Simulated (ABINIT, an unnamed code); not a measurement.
# Ag (Silver): electron-phonon coupling, part 6 of 7

Wanted: the coupling constant λ of Ag (Silver) at ambient pressure.

ABINIT 10.8.3; DFT PBE, scalar-relativistic, plane waves, PseudoDojo norm-conserving pseudopotentials.

So far, electron-phonon coupling constant: step 10 (coupling on the Fermi surface) 0.133. Also logarithmic mean frequency weighted by the coupling (K): step 10 145. The relaxed cell has a = 4.150 Å (conventional setting).

### 11. Coupling on the Fermi surface

The same sum with Gaussians of 0.14 eV shows how far λ hangs on the way of summing.

File eph.abi:

```
# electron-phonon driver
optdriver 7
eph_task 1
getwfk_filepath "nscfo_WFK"
getddb_filepath "all_DDB"
getdvdb_filepath "all_DVDB"
ddb_ngqpt 4 4 4
eph_intmeth 1
eph_fsmear 0.005
eph_fsewin 0.15
symdynmat 0
dipdip 0
dipquad 0
quadquad 0
ph_ngqpt 12 12 12
ph_nqshift 1
ph_qshift 0.0 0.0 0.0
ph_intmeth 1
ph_smear 3.0 meV
ph_ndivsm 8
ph_nqpath 3
ph_qpath 
    0.0 0.0 0.0
    0.5 0.0 0.5
    0.625 0.25 0.625
prtphdos 0

# basis, mesh and filling
ecut 37.0
ngkpt 24 24 24
nshiftk 1
shiftk 0.0 0.0 0.0
istwfk *1
occopt 7
tsmear 0.01
nband 16
nstep 100
diemac 1000000.0
prtebands 0
prtgsr 0

# cell and atoms
acell 5.544751474 5.544751474 5.544751474
rprim 
    0.0 0.7071067812 0.7071067812
    0.7071067812 0.0 0.7071067812
    0.7071067812 0.7071067812 0.0
ntypat 1
znucl 47
natom 1
typat 1
xred 
    0.0 0.0 0.0
pp_dirpath "./pseudo"
pseudos "Ag.upf"
```

On the command line:

```sh
OMP_NUM_THREADS=1 mpirun -n 8 abinit eph.abi > eph.log
```

eph.abo, the main output file:

```text
[banners, grids, parts of the stress and lines that vanish by symmetry left out]
- input  file    -> eph.abi
- output file    -> eph.abo
- root for input  files -> ephi
- root for output files -> epho

 Symmetries : space group Fm -3 m (#225); Bravais cF (face-center cubic)
================================================================================
 Values of the parameters that define the memory need of the present run
     intxc =       0    ionmov =       0      iscf =       7    lmnmax =       6
     lnmax =       6     mgfft =      32  mpssoang =       3    mqgrid =    3001
     natom =       1  nloc_mem =       1    nspden =       1   nspinor =       1
    nsppol =       1      nsym =      48    n1xccc =    2501    ntypat =       1
    occopt =       7   xclevel =       2
-    mband =          16        mffmem =           1         mkmem =          52
       mpw =        1316          nfft =       32768          nkpt =         413
================================================================================
================================================================================

--------------------------------------------------------------------------------
------------- Echo of variables that govern the present computation ------------
--------------------------------------------------------------------------------
-
- outvars: echo of selected default values
-   iomode0 =  0 , fftalg0 =312 , wfoptalg0 =  0
-
- outvars: echo of global parameters not present in the input file
-  max_nthreads =    1
-
 -outvars: echo values of preprocessed input variables --------
            acell      5.5447514740E+00  5.5447514740E+00  5.5447514740E+00 Bohr
              amu      1.07868200E+02
        ddb_ngqpt        4    4    4
           dipdip           0
          dipquad           0
             ecut      3.70000000E+01 Hartree
       eph_fsewin      1.50000000E-01 Hartree
       eph_fsmear      5.00000000E-03 Hartree
      eph_intmeth           1
-          fftalg         312
           istwfk        1    0    0    0    0    0    0    0    0    0
                         0    0    1    0    0    0    0    0    0    0
                         0    0    0    0    0    0    0    0    0    0
                         0    0    0    0    0    0    0    0    0    0
                         0    0    0    0    0    0    0    0    0    0
                       outvar_i_n : Printing only first  50 k-points.
              ixc     -101130
              kpt      0.00000000E+00  0.00000000E+00  0.00000000E+00
                       4.16666667E-02  0.00000000E+00  0.00000000E+00
                       8.33333333E-02  0.00000000E+00  0.00000000E+00
                       1.25000000E-01  0.00000000E+00  0.00000000E+00
                       [...]
                       outvar_i_n : Printing only first  50 k-points.
         kptrlatt       24    0    0      0   24    0      0    0   24
          kptrlen      1.33074035E+02
P           mkmem          52
            natom           1
            nband          16
            ngfft          32      32      32
             nkpt         413
            nstep         100
             nsym          48
           ntypat           1
              occ      2.000000  2.000000  2.000000  2.000000  2.000000  2.000000
                       2.000000  2.000000  2.000000  1.000000  0.000000  0.000000
                       0.000000  0.000000  0.000000  0.000000
                       2.000000  2.000000  2.000000  2.000000  2.000000  2.000000
                       [...]
                       prtocc : prtvol=0, do not print more k-points.
           occopt           7
        optdriver           7
       ph_intmeth        1
        ph_ndivsm           8
         ph_ngqpt       12   12   12
        ph_nqpath           3
         ph_smear      1.10247967E-04 Hartree
        prtebands           0
           prtgsr           0
         prtphdos           0
         quadquad           0
            rprim      0.0000000000E+00  7.0710678120E-01  7.0710678120E-01
                       7.0710678120E-01  0.0000000000E+00  7.0710678120E-01
                       7.0710678120E-01  7.0710678120E-01  0.0000000000E+00
          spgroup         225
        symdynmat        0
           symrel      1  0  0   0  1  0   0  0  1      -1  0  0   0 -1  0   0  0 -1
                       0 -1  1   0 -1  0   1 -1  0       0  1 -1   0  1  0  -1  1  0
                      -1  0  0  -1  0  1  -1  1  0       1  0  0   1  0 -1   1 -1  0
                       0  1 -1   1  0 -1   0  0 -1       0 -1  1  -1  0  1   0  0  1
                       [...]
            typat      1
              wtk        0.00007    0.00058    0.00058    0.00058    0.00058    0.00058
                         0.00058    0.00058    0.00058    0.00058    0.00058    0.00058
                         0.00029    0.00043    0.00174    0.00174    0.00174    0.00174
                         0.00174    0.00174    0.00174    0.00174    0.00174    0.00174
                       [...]
                       outvars : Printing only first  50 k-points.
            znucl       47.00000

================================================================================

 chkinp: Checking input parameters for consistency.

================================================================================
== DATASET  1 ==================================================================
-   mpi_nproc: 8, omp_nthreads: 1 (-1 if OMP is not activated)

--- !DatasetInfo
iteration_state: {dtset: 1, }
dimensions: {natom: 1, nkpt: 413, mband: 16, nsppol: 1, nspinor: 1, nspden: 1, mpw: 1316, }
cutoff_energies: {ecut:  37.0, pawecutdg:  -1.0, }
electrons: {nelect:   1.90000000E+01, charge:   0.00000000E+00, occopt:   7.00000000E+00, tsmear:   1.00000000E-02, }
meta: {optdriver: 7, eph_task: 1, }
...

 mkfilename: getwfk from: nscfo_WFK

 mkfilename: getddb from: all_DDB

 mkfilename: getdvdb from: all_DVDB

- Reading GS states from WFK file: nscfo_WFK
- Reading DDB from file: all_DDB
- Reading DVDB from file: all_DVDB

  ==== Info on the Cryst% object ====
 Real(R)+Recip(G) space primitive vectors, cartesian coordinates (Bohr,Bohr^-1):
 R(1)=  0.0000000  3.9207314  3.9207314  G(1)= -0.1275272  0.1275272  0.1275272
 R(2)=  3.9207314  0.0000000  3.9207314  G(2)=  0.1275272 -0.1275272  0.1275272
 R(3)=  3.9207314  3.9207314  0.0000000  G(3)=  0.1275272  0.1275272 -0.1275272
 Unit cell volume ucvol=  1.2054002E+02 bohr^3
 Angles (23,13,12)=  6.00000000E+01  6.00000000E+01  6.00000000E+01 degrees
 Time-reversal symmetry is present
 Reduced atomic positions [iatom, xred, symbol]:
    1)    0.0000000  0.0000000  0.0000000  Ag

 DDB file with 8 blocks has been read.
- Cannot find dielectric tensor and Born effective charges in DDB file: all_DDB
 Values initialized with zeros.
- Cannot find quadrupole tensor in DDB file: all_DDB
 Values initialized with zeros.
       Homogeneous q point set in the B.Z.
 Grid q points  :       64
  1)   0.00000000E+00  0.00000000E+00  0.00000000E+00
  2)   2.50000000E-01  0.00000000E+00  0.00000000E+00
  3)   5.00000000E-01  0.00000000E+00  0.00000000E+00
  4)  -2.50000000E-01  0.00000000E+00  0.00000000E+00
  5)   0.00000000E+00  2.50000000E-01  0.00000000E+00
  6)   2.50000000E-01  2.50000000E-01  0.00000000E+00
  7)   5.00000000E-01  2.50000000E-01  0.00000000E+00
  8)  -2.50000000E-01  2.50000000E-01  0.00000000E+00
  9)   0.00000000E+00  5.00000000E-01  0.00000000E+00
 10)   2.50000000E-01  5.00000000E-01  0.00000000E+00
 11)   5.00000000E-01  5.00000000E-01  0.00000000E+00
 12)  -2.50000000E-01  5.00000000E-01  0.00000000E+00
 13)   0.00000000E+00 -2.50000000E-01  0.00000000E+00
 14)   2.50000000E-01 -2.50000000E-01  0.00000000E+00
[...]
58)   2.50000000E-01  5.00000000E-01 -2.50000000E-01
 59)   5.00000000E-01  5.00000000E-01 -2.50000000E-01
 60)  -2.50000000E-01  5.00000000E-01 -2.50000000E-01
 61)   0.00000000E+00 -2.50000000E-01 -2.50000000E-01
 62)   2.50000000E-01 -2.50000000E-01 -2.50000000E-01
 63)   5.00000000E-01 -2.50000000E-01 -2.50000000E-01
 64)  -2.50000000E-01 -2.50000000E-01 -2.50000000E-01

 The interatomic forces have been obtained

--- Pseudopotential description ------------------------------------------------
- pspini: atom type   1  psp file is ./pseudo/Ag.upf

   5.23596048E+02                                ecore*ucvol(ha*bohr**3)
--------------------------------------------------------------------------------

 Linear tetrahedron method.
 Mesh step:  10.0 (meV) with npts: 13406
 From emin: -89.9 to emax:  44.2 (eV)
 Number of k-points in the IBZ: 413
 Fermi level:   1.02287526E+01 (eV)
 Total electron DOS at Fermi level in states/eV:   2.78774141E-01
 Total number of electrons at eF:   19.0

- Writing electron DOS to file: epho_EDOS

 ==== Fermi surface info ====
 FS integration done with gaussian method and broadening:  0.1 (meV)
 Total number of k-points in the full mesh: 13824
 For spin: 1
    Number of BZ k-points close to the Fermi surface: 13824 [100.0 %]
    Maximum number of bands crossing the Fermi level: 5
    min band: 7
    Max band: 11

 q-point =    0.000000E+00    0.000000E+00    0.000000E+00
 Mode number    Frequency (Ha)  Linewidth (Ha)  Lambda(q,n)
    1        0.000000E+00    0.000000E+00    0.000000E+00
    2        0.000000E+00    0.000000E+00    0.000000E+00
    3        0.000000E+00    0.000000E+00    0.000000E+00

 q-point =    2.500000E-01    0.000000E+00    0.000000E+00
 Mode number    Frequency (Ha)  Linewidth (Ha)  Lambda(q,n)
    1        2.194504E-04    8.253677E-08    7.191538E-02
    2        2.194504E-04    8.253675E-08    7.191536E-02
    3        5.176001E-04    2.288346E-07    3.584098E-02

 q-point =    5.000000E-01    0.000000E+00    0.000000E+00
 Mode number    Frequency (Ha)  Linewidth (Ha)  Lambda(q,n)
    1        3.198447E-04    1.800047E-08    7.383336E-03
    2        3.198447E-04    1.800047E-08    7.383333E-03
    3        7.216791E-04    4.069150E-07    3.278403E-02

 q-point =    2.500000E-01    2.500000E-01    0.000000E+00
 Mode number    Frequency (Ha)  Linewidth (Ha)  Lambda(q,n)
    1        3.343373E-04    5.237318E-08    1.966012E-02
    2        3.343373E-04    5.237318E-08    1.966012E-02
    3        5.261494E-04    2.342494E-07    3.550645E-02

 q-point =    5.000000E-01    2.500000E-01    0.000000E+00
 Mode number    Frequency (Ha)  Linewidth (Ha)  Lambda(q,n)
    1        3.996713E-04    7.350249E-08    1.930826E-02
[...]
q-point =   -2.500000E-01    2.500000E-01    0.000000E+00
 Mode number    Frequency (Ha)  Linewidth (Ha)  Lambda(q,n)
[...]
3        6.169487E-04    5.795316E-07    6.388899E-02

 q-point =    5.000000E-01    5.000000E-01    0.000000E+00
 Mode number    Frequency (Ha)  Linewidth (Ha)  Lambda(q,n)
    1        4.754552E-04    5.273342E-08    9.788448E-03
    2        4.754552E-04    5.273342E-08    9.788448E-03
    3        7.063768E-04    6.676730E-08    5.614847E-03

 q-point =   -2.500000E-01    5.000000E-01    2.500000E-01
 Mode number    Frequency (Ha)  Linewidth (Ha)  Lambda(q,n)
    1        4.512545E-04    1.492505E-07    3.075527E-02
    2        5.851727E-04    1.305033E-07    1.599191E-02
    3        5.851727E-04    1.305031E-07    1.599188E-02

 lambda=   0.1002

== END DATASET(S) ==============================================================
================================================================================

 -outvars: echo values of variables after computation
            acell      5.5447514740E+00  5.5447514740E+00  5.5447514740E+00 Bohr
           etotal      0.0000000000E+00
            fcart      0.0000000000E+00  0.0000000000E+00  0.0000000000E+00
           strten      0.0000000000E+00  0.0000000000E+00  0.0000000000E+00
================================================================================
```

This step gave:

```
electron-phonon coupling constant                   : 0.1002
logarithmic mean frequency weighted by the coupling : 134.1 K
```

Couplings of single modes at the solved wavevectors; frequencies and widths converted from Hartree. Mode couplings:

| q (fractions) | mode | frequency (cm⁻¹) | lambda | linewidth (GHz) |
| --- | --- | --- | --- | --- |
| 0.25 0 0 | 1 | 48.2 | 0.0719 | 0.54 |
| 0.25 0 0 | 2 | 48.2 | 0.0719 | 0.54 |
| 0.25 0 0 | 3 | 113.6 | 0.0358 | 1.51 |
| 0.5 0 0 | 1 | 70.2 | 0.0074 | 0.12 |
| 0.5 0 0 | 2 | 70.2 | 0.0074 | 0.12 |
| 0.5 0 0 | 3 | 158.4 | 0.0328 | 2.68 |
| 0.25 0.25 0 | 1 | 73.4 | 0.0197 | 0.34 |
| 0.25 0.25 0 | 2 | 73.4 | 0.0197 | 0.34 |
| 0.25 0.25 0 | 3 | 115.5 | 0.0355 | 1.54 |
| 0.5 0.25 0 | 1 | 87.7 | 0.0193 | 0.48 |
| 0.5 0.25 0 | 2 | 101.3 | 0.073 | 2.44 |
| 0.5 0.25 0 | 3 | 144.7 | 0.0165 | 1.12 |
| -0.25 0.25 0 | 1 | 68.7 | 0.0115 | 0.18 |
| -0.25 0.25 0 | 2 | 103.1 | 0.0306 | 1.06 |
| -0.25 0.25 0 | 3 | 135.4 | 0.0639 | 3.81 |
| 0.5 0.5 0 | 1 | 104.4 | 0.0098 | 0.35 |
| 0.5 0.5 0 | 2 | 104.4 | 0.0098 | 0.35 |
| 0.5 0.5 0 | 3 | 155 | 0.0056 | 0.44 |
| -0.25 0.5 0.25 | 1 | 99 | 0.0308 | 0.98 |
| -0.25 0.5 0.25 | 2 | 128.4 | 0.016 | 0.86 |
| -0.25 0.5 0.25 | 3 | 128.4 | 0.016 | 0.86 |

ω_log is not in the output file: it is worked out here from the mode couplings with the weights of the stars. The run also writes an interpolated α²F; it is smeared by 3 meV, which distorts soft spectra, and is not used here.

λ sums to 0.10 on the q mesh, where the acoustic modes at Γ count as zero, against 0.13 by tetrahedra; the strongest single coupling, 0.073, is that of mode 2 at q = (0.5 0.25 0).

### 12. Electron-phonon sums

The same sum with Gaussians of 0.27 eV shows how far λ hangs on the way of summing.

eph.abi, as its differences from that of step 11:

```diff
@@ -8,3 +8,3 @@
 eph_intmeth 1
-eph_fsmear 0.005
+eph_fsmear 0.01
 eph_fsewin 0.15
```

eph.abo, the main output file:

```text
[banners, grids, parts of the stress and lines that vanish by symmetry left out]
- input  file    -> eph.abi
- output file    -> eph.abo
- root for input  files -> ephi
[...]
Symmetries : space group Fm -3 m (#225); Bravais cF (face-center cubic)
[...]
mpw =        1316          nfft =       32768          nkpt =         413
[...]
== DATASET  1 ==================================================================
[...]
cutoff_energies: {ecut:  37.0, pawecutdg:  -1.0, }
[...]
Total number of k-points in the full mesh: 13824
[...]
lambda=   0.1335
[...]
fcart      0.0000000000E+00  0.0000000000E+00  0.0000000000E+00
           strten      0.0000000000E+00  0.0000000000E+00  0.0000000000E+00
================================================================================

[key lines of the parts left out:]
Fermi level:   1.02287526E+01 (eV)
```

Numbers from this step:

```yaml
electron_phonon_coupling_constant: 0.1335
logarithmic_mean_frequency_weighted_by_the_coupling: 137.7 K
```

Couplings of single modes at the solved wavevectors; frequencies and widths converted from Hartree. Mode couplings:

| q (fractions) | mode | frequency (cm⁻¹) | lambda | linewidth (GHz) |
| --- | --- | --- | --- | --- |
| 0.25 0 0 | 1 | 48.2 | 0.0672 | 0.51 |
| 0.25 0 0 | 2 | 48.2 | 0.0672 | 0.51 |
| 0.25 0 0 | 3 | 113.6 | 0.0437 | 1.84 |
| 0.5 0 0 | 1 | 70.2 | 0.017 | 0.27 |
| 0.5 0 0 | 2 | 70.2 | 0.017 | 0.27 |
| 0.5 0 0 | 3 | 158.4 | 0.038 | 3.11 |
| 0.25 0.25 0 | 1 | 73.4 | 0.0288 | 0.51 |
| 0.25 0.25 0 | 2 | 73.4 | 0.0288 | 0.51 |
| 0.25 0.25 0 | 3 | 115.5 | 0.0593 | 2.57 |
| 0.5 0.25 0 | 1 | 87.7 | 0.0402 | 1.01 |
| 0.5 0.25 0 | 2 | 101.3 | 0.0691 | 2.31 |
| 0.5 0.25 0 | 3 | 144.7 | 0.029 | 1.98 |
| -0.25 0.25 0 | 1 | 68.7 | 0.0291 | 0.45 |
| -0.25 0.25 0 | 2 | 103.1 | 0.0419 | 1.45 |
| -0.25 0.25 0 | 3 | 135.4 | 0.0501 | 2.99 |
| 0.5 0.5 0 | 1 | 104.4 | 0.0088 | 0.31 |
| 0.5 0.5 0 | 2 | 104.4 | 0.0088 | 0.31 |
| 0.5 0.5 0 | 3 | 155 | 0.0272 | 2.13 |
| -0.25 0.5 0.25 | 1 | 99 | 0.1042 | 3.33 |
| -0.25 0.5 0.25 | 2 | 128.4 | 0.0495 | 2.66 |
| -0.25 0.5 0.25 | 3 | 128.4 | 0.0495 | 2.66 |

ω_log is not in the output file: it is worked out here from the mode couplings with the weights of the stars. The run also writes an interpolated α²F; it is smeared by 3 meV, which distorts soft spectra, and is not used here.

λ sums to 0.13 on the q mesh, where the acoustic modes at Γ count as zero, against 0.13 by tetrahedra; the strongest single coupling, 0.10, is that of mode 1 at q = (-0.25 0.5 0.25).

### 13. The ways of summing compared

On a dense enough mesh, tetrahedra and narrow Gaussians give the same coupling.

λ by way of summing:

| Fermi-surface sums | lambda (q mesh) | ω_log (K) |
| --- | --- | --- |
| tetrahedra | 0.1329 | 145.1 |
| Gaussian 0.005 Ha | 0.1002 | 134.1 |
| Gaussian 0.01 Ha | 0.1335 | 137.7 |

An estimate of Tc was made after this but is left out, as negligible.

On the q mesh λ spans 0.10 to 0.13, so the value hangs on the way of summing and is not settled.

(Continued in part 7 of 7.)

[Host names and launcher messages were left out of these logs when they were recorded.]

[Logs are printed without paths, hosts, clocks, repeated set-up lines and the standing remarks that a program may print on its own settings, such as how far it seeks lower states.]

[Hosts, paths, dates, database ids (printed as entryN), source tags and the programs' standing remarks are cut or masked in the printed files.]
